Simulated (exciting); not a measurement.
# Core excitons at the S K edge of LaSF, part 3 of 3

How far do the exchange and direct terms reshape the S K edge of LaSF?

exciting sodium; X-ray absorption, core-level Bethe-Salpeter equation, exchange and statically screened direct term, Tamm-Dancoff, all-electron LAPW+lo LDA.

So far. Step 5 (Independent particles): Maxima (height): 5.3 eV (0.67), 8.4 eV (0.43), 10.8 eV (0.51), 14.2 eV (0.46) and 18.4 eV (0.36); 1 lower ones aren't listed. Against the singlet run the r.m.s. difference is 58 %. Moving the earlier curve by +1.8 eV leaves 31 %. The highest maximum lies at 5.3 eV (0.67), against 3.1 eV (1.00). Step 6 (Exchange alone): Maxima (height): 5.3 eV (0.67), 8.4 eV (0.43), 10.8 eV (0.51), 14.2 eV (0.46) and 18.4 eV (0.36); 1 lower ones aren't listed.

**7. Another input**

In this try the input is made faulty on purpose, to show what that does.

input.xml

```
<input>
  <title>LaSF</title>
  <structure speciespath="." autormt="false" epslat="1.0e-5">
    <crystal>
      <basevect>7.6416745014 0.0000000000 0.0000000000</basevect>
      <basevect>0.0000000000 7.6416745014 0.0000000000</basevect>
      <basevect>0.0000000000 0.0000000000 13.2358307471</basevect>
    </crystal>
    <species speciesfile="La.xml" rmt="2.464">
      <atom coord="0.0000000000 0.5000000000 0.7699500000"/>
      <atom coord="0.5000000000 0.0000000000 0.2300500000"/>
    </species>
    <species speciesfile="S.xml" rmt="2.300">
      <atom coord="0.0000000000 0.5000000000 0.3496000000"/>
      <atom coord="0.5000000000 0.0000000000 0.6504000000"/>
    </species>
    <species speciesfile="F.xml" rmt="2.275">
      <atom coord="0.5000000000 0.5000000000 0.0000000000"/>
      <atom coord="0.0000000000 0.0000000000 0.0000000000"/>
    </species>
  </structure>
  <groundstate do="skip" xctype="LDA_PW" ngridk="4 4 2" rgkmax="7" gmaxvr="14" nempty="8" swidth="0.001" maxscl="100" epsengy="1e-5"/>
  <xs xstype="BSE" ngridk="2 2 1" ngridq="2 2 1" vkloff="0 0 0" rgkmax="7" nempty="67" gqmax="3" lmaxapwwf="5" lmaxemat="2" broad="0.01654" tevout="true">
    <energywindow intv="87.385 89.002" points="439"/>
    <screening screentype="full" nempty="95"/>
    <BSE xas="true" xasspecies="2" xasatom="1" xasedge="K" bsetype="singlet" nstlxas="1 63"/>
    <qpointset>
      <qpoint>0 0 0</qpoint>
    </qpointset>
    <plan>
      <doonly task="xsgeneigvec"/>
      <doonly task="writepmatxs"/>
      <doonly task="scrgeneigvec"/>
      <doonly task="scrwritepmat"/>
      <doonly task="screen"/>
      <doonly task="scrcoulint"/>
      <doonly task="exccoulint"/>
    </plan>
  </xs>
</input>
```

input.xml for the last start (plan only)

```
  <plan>
    <doonly task="bse"/>
  </plan>
```

The run is started by

```bash
OMP_NUM_THREADS=1 mpirun -n 4 exciting
OMP_NUM_THREADS=4 exciting
```

Numbers of over 12 decimals in the logs are rounded to 6 here.

The program printed:

```text
| EXCITING SODIUM started for task xsgeneigvec ( 301)                          =
One-shot GS runs for BSE calculations
One-shot GS runs for k+qmt/2 grids
Info(xsgeneigvec): Generating eigenvectors for Q-point      1
Info(xsgeneigvec): Generation of eigenvectors finished
| EXCITING SODIUM started for task writepmatxs ( 320)                          =
Info(writepmatxs): Momentum matrix elements finished
| EXCITING SODIUM started for task scrgeneigvec ( 401)                         =
One-shot GS runs for BSE calculations
One-shot GS runs for k+qmt/2 grids
[...]
Info(setup_bse_block): Setting up RR part of hamiltonian
Info(setup_bse_block): Singlet spin state
Info(bse): Diagonalizing RR Hamiltonian (TDA)
Info(bse): Invoking Lapack routine ZHEEVR
       504 eigen solutions found in the interval:
         i1=       1 i2=     504
Info(bse): Writing excition energies and oscillator strengths to text file.
Info(makespectrum_dist): Making spectrum using formula for coupling with time reversed AR basis.
Info(makespectrum_dist): Using formalism for vanishing momentum transfer.
Info(writederived): Writing quantities derived from the macroscopic dielectric function.
Info(bselauncher): Spectrum finished for iqmt=  1
Info(bselauncher): All done for BSE type singlet
```

It took 2.7 min on 4 MPI ranks of Arm Neoverse V1, shared host.

The input has a fault: a coarse mesh through the zone centre samples only symmetric points. In all it changes the k mesh from 3×3×2 to 2×2×1 and mesh offset from shifted to 0 0 0. Against the singlet run the r.m.s. difference is 39 %. The highest maximum lies at 9.6 eV (1.00), against 3.1 eV (1.00). The first bright state moves from -0.29 to 1.07 eV. The lowest bare transition of this run lies at 0.00 eV, against 0.38. A coarse mesh samples few band energies, and it inflates the long-range part of the attraction. Symmetric points repeat the same band energies.

| E (eV) | first run | this run |
| --- | --- | --- |
| -2.0 | 0.03 | 0.03 |
| -1.0 | 0.05 | 0.04 |
| 0.0 | 0.13 | 0.10 |
| 1.0 | 0.47 | 0.45 |
| 2.0 | 0.56 | 0.44 |
| 3.0 | 0.98 | 0.80 |
| 4.0 | 0.83 | 0.62 |
| 5.0 | 0.47 | 0.52 |
| 6.0 | 0.28 | 0.20 |
| 7.0 | 0.39 | 0.30 |
| 8.0 | 0.46 | 0.40 |
| 9.0 | 0.43 | 0.53 |
| 10.0 | 0.41 | 0.81 |
| 11.0 | 0.28 | 0.48 |
| 12.0 | 0.23 | 0.27 |
| 13.0 | 0.35 | 0.20 |
| 14.0 | 0.24 | 0.21 |
| 15.0 | 0.20 | 0.09 |
| 16.0 | 0.25 | 0.10 |
| 17.0 | 0.24 | 0.05 |
| 18.0 | 0.22 | 0.08 |
| 19.0 | 0.22 | 0.18 |
| 20.0 | 0.16 | 0.23 |
| 21.0 | 0.19 | 0.15 |
| 22.0 | 0.18 | 0.37 |

**8. From independent particles to the full kernel**

| level | curve passes 0.15 (eV) | highest maximum (eV) | its height |
| --- | --- | --- | --- |
| IP | 1.8 | 5.3 | 0.67 |
| RPA | 1.8 | 5.3 | 0.67 |
| singlet | 0.1 | 3.1 | 1.00 |

| E (eV) | IP | RPA | singlet |
| --- | --- | --- | --- |
| -2.0 | 0.01 | 0.01 | 0.03 |
| -1.0 | 0.02 | 0.02 | 0.05 |
| 0.0 | 0.03 | 0.03 | 0.13 |
| 1.0 | 0.06 | 0.06 | 0.47 |
| 2.0 | 0.19 | 0.19 | 0.56 |
| 3.0 | 0.25 | 0.25 | 0.98 |
| 4.0 | 0.44 | 0.44 | 0.83 |
| 5.0 | 0.66 | 0.66 | 0.47 |
| 6.0 | 0.57 | 0.57 | 0.28 |
| 7.0 | 0.29 | 0.29 | 0.39 |
| 8.0 | 0.38 | 0.38 | 0.46 |
| 9.0 | 0.40 | 0.40 | 0.43 |
| 10.0 | 0.42 | 0.42 | 0.41 |
| 11.0 | 0.50 | 0.50 | 0.28 |
| 12.0 | 0.34 | 0.34 | 0.23 |
| 13.0 | 0.26 | 0.26 | 0.35 |
| 14.0 | 0.45 | 0.45 | 0.24 |
| 15.0 | 0.31 | 0.31 | 0.20 |
| 16.0 | 0.25 | 0.25 | 0.25 |
| 17.0 | 0.31 | 0.31 | 0.24 |
| 18.0 | 0.34 | 0.34 | 0.22 |
| 19.0 | 0.31 | 0.31 | 0.22 |
| 20.0 | 0.28 | 0.28 | 0.16 |
| 21.0 | 0.24 | 0.24 | 0.19 |
| 22.0 | 0.26 | 0.27 | 0.18 |

**9. Summary of results**

- absorber and edge: S K, atom 3
- surroundings: 1 La at 2.94 Å, 4 La at 2.98 Å, 4 F at 3.18 Å and 4 S at 3.55 Å (13-fold, site symmetry 4mm)
- first bright state: -0.29 eV from the Kohn–Sham onset, on this mesh
- highest maximum: 3.1 eV
- cost of the BSE run: 13 min on 4 MPI ranks of Arm Neoverse V1, shared host; the last task ran on as many threads

Is a core exciton bound? Undecided on this mesh: the first bright state (over 5 % of the brightest) lies at -0.29 eV from the Kohn–Sham onset and at -0.68 eV from the lowest bare transition of its own mesh. Exchange alone changes the independent-particle spectrum by 0.1 % r.m.s. A mesh of 18 points doesn't converge binding energies, and fine structure above the first lines is partly noise of the mesh. The kernel cutoff is low for a compact core orbital, so the effect of exchange is a lower bound. The zero comes from the unshifted 4×4×2 ground-state mesh; it is exact only where the band minimum lies on that mesh. The Kohn–Sham onset, 2390 eV, is no photon energy (tabulated edge of the element: 2472 eV): the scale needs a rigid shift. Bands and screening come from semilocal DFT, whose small gap overscreens. Vibrations and energy-dependent lifetimes are left out. The structure is a published determination, not relaxed.

[Banner, clock and machine lines of the logs are left out without a mark of their own.]

[Logs are printed without paths, hosts, clocks, repeated set-up lines and the standing remarks that a program may print on its own settings, such as how far it seeks lower states.]

[Hosts, paths, dates, database ids (printed as entryN), source tags and the programs' standing remarks are cut or masked in the printed files.]
